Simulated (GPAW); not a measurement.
Two runs on AlH3 (R-3c).

Symmetry: R-3c, No. 167, trigonal system. Conventional cell: a = 4.449 Å, b = 4.449 Å, c = 11.804 Å, α = 90.00°, β = 90.00°, γ = 120.00°. Nearest to Al lie 6 H at 1.72 Å. Nearest to H lie 2 Al at 1.72 Å. Farther neighbours are not listed.

```
Al H
1.0
     2.22465    1.28440    3.93457
    -2.22465    1.28440    3.93457
     0.00000   -2.56880    3.93457
Al H
2 6
Cartesian
  0.0000 0.0000 0.0000
  0.0000 0.0000 5.9019
  0.5695 1.2844 6.8855
  -1.3971 -0.1490 6.8855
  0.8276 -1.1354 6.8855
  -0.5695 -1.2844 4.9182
  1.3971 0.1490 4.9182
  -0.8276 1.1354 4.9182
```

The cell and positions come from the Crystallography Open Database and are kept as given unless a step says otherwise.

The first (GPAW, G0W0 on LDA, PAW, 4×4×4 mesh, 80 bands, screening to 65 eV, Godby-Needs plasmon pole) moved the gap on the mesh from 1.96 eV to 4.04 eV.

Question: What gap does the second give (GPAW, G0W0 on LDA, PAW, 4×4×4 mesh, 80 bands, screening to 65 eV, full frequency, Hilbert transform)?

4.04 eV, that is −0.001 eV from the first. These two treatments agree here; that need not hold for other pole counts or grids.

These stock PAW sets were not made for GW.

In the G0W0 run levels were corrected at 2 k points alone, so a gap called «on the mesh» is the least over those, and an edge elsewhere would be missed.

Measured cost of this study's runs, whether or not they are used above (GPAW, LDA, AlH3, 8 atoms, k-mesh 4×4×4, cutoff 600 eV), all on 4 MPI ranks of Intel Xeon Platinum 8488C (Sapphire Rapids), shared host:

| run | bands | screening cutoff | frequencies | wall time |
| --- | --- | --- | --- | --- |
| states at fixed density | 90 | – | – | 21 s |
| G0W0 | 80 | 65 eV | plasmon pole | 40 s |
| G0W0 | 80 | 65 eV | full frequency | 56 s |

Each time is that of one step. Some steps read the files of earlier runs, which need not all be listed here.

[Paths, hosts, dates, memory and timing lines, banners, echoed tables and standing remarks are left out of the program output.]

[Logs are printed without paths, hosts, clocks, repeated set-up lines and the standing remarks that a program may print on its own settings, such as how far it seeks lower states.]

[Runs of the session that timed out or met a known fault of the program may be left out.]

[Hosts, paths, dates, database ids (printed as entryN), source tags and the programs' standing remarks are cut or masked in the printed files.]
